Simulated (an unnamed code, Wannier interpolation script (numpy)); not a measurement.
# TiPd: Hall response under strain, part 2 of 2

How sensitive is the Hall response of TiPd to the lattice?

unnamed code; PBE, plane waves, spinors with spin–orbit coupling; Wannier interpolation.

So far, spin Hall conductivity: step 4 (interpolation on dense meshes) -83; step 7 (Berry-phase sums) 156.

**8. Self-consistent run, the unnamed code**

Level of this step: PBE plane-wave DFT on spinors with spin-orbit coupling, PAW potentials (unnamed code).

The cell is changed (axial strain +0.040, counted from the unstrained cell), and the chain is run anew.

The cell differs from the one that the last finished run ended in (a 3.060 → 3.118 Å, b 3.060 → 3.118 Å, c 3.434 → 3.307 Å).

The input, input.yaml:

```yaml
crystal:
  lattice:
    - [3.11824655, 0.0, 0.0]
    - [0.0, 3.11824655, 0.0]
    - [0.0, 0.0, 3.3072]
  atoms:
    - { symbol: Ti, position: [0.5, 0.5, 0.5] }
    - { symbol: Pd, position: [0.0, 0.0, 0.0] }
kpoints:
  mp_grid: { grid: [7, 7, 6] }
  band_path:
    path:
      - [0.0, 0.0, 0.0]
      - [0.0, 0.5, 0.0]
      - [0.5, 0.5, 0.0]
      - [0.0, 0.0, 0.0]
      - [0.0, 0.0, 0.5]
      - [0.0, 0.5, 0.5]
    npoints: 15
scf:
  occupations: { method: fermi_dirac, width: 0.05 }
  n_extra_bands: 24
  max_iter: 120
hamiltonian:
  xc: pbe
magnetization:
  noncollinear: true
  spin_orbit: true
output:
  write_bands: true
  eigenvalues: true
checkpoint:
  write: ck
```

Command:

```
> dft run input.yaml --threads 4 --pin off --max-ram 9216MiB --backend cpu --events-out ev --progress --plain --runs-dir out
```

Numbers of over 12 decimals in the logs are rounded to 6 here.

The program printed:

```text
[...]
Crystal: 2 atoms, lattice volume = 32.157 Å³
Basis set: ecut = 420 eV, 627 PW (Γ)
Bands: 54, of which v1, the nominal top of the filled ones, is band 30 counted from 1 (29 counted from 0)
Symmetry: 16 space group operations + 16 with time reversal
[...]
k-points: 40 of 294
Projection manifold: j_resolved (fully-relativistic pseudo-atomic orbitals)
[...]
k-point 0: bands = [... 26 lower, 14.2153, 14.2153, 17.2091, 17.2091, 17.5640, 17.5640, 19.0429, 19.0429, ... 20 higher]
  k-point 1: bands = [... 26 lower, 14.2709, 14.2709, 16.9405, 16.9405, 17.5372, 17.5372, 18.5553, 18.5553, ... 20 higher]
  k-point 2: bands = [... 26 lower, 14.4079, 14.4079, 16.3497, 16.3497, 16.9825, 16.9825, 17.7945, 17.7945, ... 20 higher]
  k-point 39: bands = [... 26 lower, 15.2482, 15.2482, 15.3832, 15.3832, 15.9618, 15.9618, 19.0711, 19.0711, ... 20 higher]
[key lines of the parts left out:]
SCF converged after 10 iterations
Magnetization: |M| = 0.0000 μB,  M = (+0.0000, +0.0000, +0.0000) μB
Free energy (F): -9475.589580 eV
Fermi energy:    16.914258 eV
```

It took 5.2 s on 4 threads of Intel Xeon Platinum 8488C (Sapphire Rapids), shared host; peak memory 0.56 GiB; 19 s of CPU time.

This step gave:

```
Fermi energy : 16.91 eV
```

The run, held to time reversal, converged; its Fermi energy lies at 16.91 eV on this program's zero.

**9. Wannier functions**

The Wannier step is made anew for this run.

Trial orbitals: Ti 4s, Ti 4p, Ti 3d, Pd 5s, Pd 5p and Pd 4d (36 spinor functions). The windows are counted from the Fermi energy of the run before: outer to 39.0 eV above it, frozen to 3.0 eV.

input.yaml, the sections that differ from step 8:

```yaml
kpoints:
  mp_grid: { grid: [7, 7, 6] }
checkpoint:
  read: ck
output:
  wannier:
    kmesh: [5, 5, 4]
    projections:
      - { species: Ti, l: s, shell: 4 }
      - { species: Ti, l: p, shell: 4 }
      - { species: Ti, l: d, shell: 3 }
      - { species: Pd, l: s, shell: 5 }
      - { species: Pd, l: p, shell: 5 }
      - { species: Pd, l: d, shell: 4 }
    seedname: w
    disentanglement: { window: [9.51, 55.97], frozen_window: [9.51, 19.91] }
# crystal, scf, hamiltonian, magnetization: as in step 8
```

The program printed:

```text
[...]
Crystal: 2 atoms, lattice volume = 32.157 Å³
Basis set: ecut = 420 eV, 627 PW (Γ)
Bands: 54, of which v1, the nominal top of the filled ones, is band 30 counted from 1 (29 counted from 0)
Symmetry: 16 space group operations + 16 with time reversal
[...]
k-points: 40 of 294
Projection manifold: j_resolved (fully-relativistic pseudo-atomic orbitals)
[...]
k-point 0: bands = [... 26 lower, 14.2153, 14.2153, 17.2091, 17.2091, 17.5640, 17.5640, 19.0428, 19.0428, ... 20 higher]
  k-point 1: bands = [... 26 lower, 14.2709, 14.2709, 16.9405, 16.9405, 17.5371, 17.5371, 18.5553, 18.5553, ... 20 higher]
  k-point 2: bands = [... 26 lower, 14.4079, 14.4079, 16.3496, 16.3496, 16.9825, 16.9825, 17.7945, 17.7945, ... 20 higher]
  k-point 39: bands = [... 26 lower, 15.2482, 15.2482, 15.3832, 15.3832, 15.9618, 15.9618, 19.0710, 19.0710, ... 20 higher]
[key lines of the parts left out:]
SCF converged after 3 iterations
Magnetization: |M| = 0.0000 μB,  M = (+0.0000, +0.0000, +0.0000) μB
Free energy (F): -9475.589580 eV
Fermi energy:    16.914231 eV
```

It took 15 s on 4 threads; peak memory 0.93 GiB.

The run warns that some states missed the solver's threshold; the test on the path below shows whether that reached the model.

The run wrote the overlaps, projections and energies for the next step.

**10. Interpolation on dense meshes**

The script again builds its own model from the overlaps and sums it.

The input, berry.in:

```
seed = w
model = projections
fermi_energy = 16.91426
temperature = 300
threads = 4
electrons = 14
meshes = 20 20 16  45 45 36  70 70 56
reduce_mesh = true
outer_window = 9.51 55.25
frozen_window = 9.51 19.91
subspace_iterations = 15
spread_steps = 150
start = atomic
l_leaves_out = 2 5  # p shells of the metals
broadening = 0.1
bands_file = bands.tsv
path = 0 0 0  0 0.5 0  0.5 0.5 0  0 0 0  0 0 0.5  0 0.5 0.5
check_window = 1.5
```

Command:

```
> python berry.py berry.in
```

The program printed:

```text
Wannier interpolation of Berry-phase quantities

 bands 88, functions 36, k-points 100 (5 5 4), neighbours 6
 states in the outer window: 64 to 70; frozen: 20 to 24
 subspace: Omega_I = 27.9180 A^2 after 15 iterations; least singular value of the projections 4.83e-02; spread descent 150 steps; share on the trial orbitals 0.9868
 total spread 34.1144 A^2
   n      centre (A)                     spread (A^2)
   1    1.5546    2.3003    1.6535     1.1249
   2    2.3002    1.5641    1.6534     1.1248
   3    1.5592    1.5590    0.9019     1.1002
   4    1.5589    1.5591    0.9019     1.1005
   5    2.3002    1.5634    1.6537     1.1249
   6    0.8179    1.5547    1.6538     1.1244
[...]
sums are averaged over 32 operations of the point group (16 with time reversal)
 Fermi level of the model for 14 electrons at 300 K: 16.9515 eV (+37 meV from the typed one)

 bands on the path within 1.5 eV of the Fermi level: miss against the run's own, r.m.s. 14.8 meV, largest 75 meV (1108 levels)
 model ready after 24 s

 anomalous Hall conductivity at the Fermi level (S/cm)
   mesh            T = 0: yz          zx          xy    |  T: yz          zx          xy       seconds   points summed
   20   20   16          0.0         0.0         0.0  |         0.0         0.0         0.0       5.5      6400
   45   45   36          0.0         0.0         0.0  |         0.0         0.0         0.0       6.3      7500
   70   70   56          0.0         0.0         0.0  |         0.0         0.0         0.0      24.7     28800
 mesh 20 20 16: spin Hall z:xy x:yz y:zx     147.5    -154.6    -169.6; orbital    2409.9    4122.7    3792.5; Nernst   0.000   0.000   0.000
 mesh 45 45 36: spin Hall z:xy x:yz y:zx     142.9     -99.3    -120.0; orbital    2449.5    4038.3    3798.7; Nernst   0.000   0.000   0.000
 mesh 70 70 56: spin Hall z:xy x:yz y:zx     151.3    -101.1    -117.1; orbital    2442.7    4032.4    3801.1; Nernst   0.000   0.000   0.000
 largest part removed by the averaging on the shifted mesh 20 20 16 (noise of model and mesh): ahc 3, shc 5, ohc 85

 at the Fermi level, T = 300 K: states below 13.999, density of states 3.185 /eV a cell
[...]
plasma energies xx yy zz (eV):    5.810    5.810    5.630
[...]
spin Hall conductivity ((hbar/e) S/cm); rows current, columns field
   x         0.0        0.0        0.0
             0.0        0.0     -101.1
             0.0      117.1        0.0
   y         0.0        0.0      101.1
             0.0        0.0        0.0
          -117.1        0.0        0.0
   z         0.0      151.3        0.0
          -151.3        0.0        0.0
             0.0        0.0        0.0
 orbital (atom-centred) Hall conductivity ((hbar/e) S/cm); rows current, columns field
   x         0.0        0.0        0.0
             0.0        0.0     4032.4
             0.0    -3801.1        0.0
   y         0.0        0.0    -4032.4
             0.0        0.0        0.0
          3801.1        0.0        0.0
   z         0.0     2442.7        0.0
         -2442.7        0.0        0.0
             0.0        0.0        0.0
[...]
done after 61 s
```

Wall time 61 s (4 threads); peak memory 0.43 GiB.

Counting electrons on the dense mesh moves the Fermi energy by +37 meV from the typed one; the mesh and smearing of the self-consistent run and the miss of the model all enter. All sums of the script use the moved value.

The model follows the run's bands within 1.5 eV of the Fermi energy to 15 meV r.m.s. and 75 meV at worst, inside the 50 and 400 meV that were set as limits.

On the meshes from coarse to fine the spin Hall component z:xy at 300 K reads 148, 143 and 151 (hbar/e) S/cm. The last step changes it by about 6 %.

**11. Trends**

| run | spin Hall conductivity ((hbar/e) S/cm) | miss along the path near the Fermi energy, r.m.s. (eV) | core-minutes |
| --- | --- | --- | --- |
| unstrained | -83 | 0.0154 | 3.4 |
| axial strain +0.080 | 156 | 0.0191 | 5.5 |
| axial strain +0.040 | 151 | 0.0148 | 5.4 |

The runs together, line z:xy. Table of spin Hall conductivity, z:xy by shift of the Fermi energy, zero at the neutral filling; values in (hbar/e) S/cm:

| shift of the Fermi energy (eV) | unstrained | axial strain +0.080 | axial strain +0.040 |
| --- | --- | --- | --- |
| -1.50 | 56.5 | 106 | 23.7 |
| -1.40 | 89.5 | 17.8 | -2.4 |
| -1.30 | 104 | -8.6 | 5.1 |
| -1.20 | 94.8 | -7.1 | 7.7 |
| -1.10 | 382 | -14.5 | 16.4 |
| -1.00 | 892 | -17.8 | 85.8 |
| -0.90 | 365 | 11.4 | 248 |
| -0.80 | 208 | 143 | 514 |
| -0.65 | 213 | 166 | 360 |
| -0.55 | 191 | 310 | 212 |
| -0.45 | 166 | 390 | 358 |
| -0.35 | 142 | 294 | 302 |
| -0.25 | 114 | 438 | 238 |
| -0.15 | 65.3 | 283 | 203 |
| -0.05 | -28.1 | 181 | 169 |
| 0.00 | -82.7 | 156 | 151 |
| 0.05 | -124 | 136 | 129 |
| 0.15 | -147 | 78.1 | 70.2 |
| 0.25 | -87.8 | 108 | -32 |
| 0.35 | 96.6 | 210 | -110 |
| 0.45 | 202 | 256 | 202 |
| 0.55 | 164 | 84.7 | 170 |
| 0.65 | 103 | -48.2 | -122 |
| 0.80 | -98 | -74.6 | -40.5 |
| 0.90 | -66.8 | -143 | 20.2 |
| 1.00 | -37.3 | -157 | 102 |
| 1.10 | -25.4 | -65.8 | 94.3 |
| 1.20 | -21 | 66.2 | 23 |
| 1.30 | -32.8 | 132 | 0.7 |
| 1.40 | -31.4 | 46.5 | 7 |
| 1.50 | -12.2 | 13.6 | 20 |

The three components z:xy, x:yz and y:zx, in (ħ/e) S/cm:

| run | z:xy | x:yz | y:zx |
| --- | --- | --- | --- |
| unstrained | -83 | -83 | -83 |
| axial strain +0.080 | 156 | -72 | -98 |
| axial strain +0.040 | 151 | -101 | -117 |

**12. What came out**

```yaml
spin_hall_conductivity_z_xy_unstrained: -83 (hbar/e) S/cm
spin_hall_conductivity_z_xy_axial_strain_plus_0p080: 156 (hbar/e) S/cm
spin_hall_conductivity_z_xy_axial_strain_plus_0p040: 151 (hbar/e) S/cm
```

The component that moves most, z:xy, spans -83 to 156 (ħ/e) S/cm over the 3 runs whose values stand. Atoms moved with the cell and were not relaxed. The key l_leaves_out is set in some of the runs alone, so the orbital Hall values in their logs rest on different operators. Axial strain changes the main axis by the stated share at fixed volume. Only the intrinsic part is computed; wherever there are carriers, scattering adds side-jump and skew parts of either sign.

[Logs and program files are shortened in this print: banners, set-up blocks, solver, clock and traceback lines can be left out without a mark of their own.]

[Logs are printed without paths, hosts, clocks, repeated set-up lines and the standing remarks that a program may print on its own settings, such as how far it seeks lower states.]

[Hosts, paths, dates, database ids (printed as entryN), source tags and the programs' standing remarks are cut or masked in the printed files.]

[Where a cell is said to come from a database of computed structures, the database is the Materials Project.]

[Lattice constants of own cells that a recipe calls measured were typed without a cited source.]
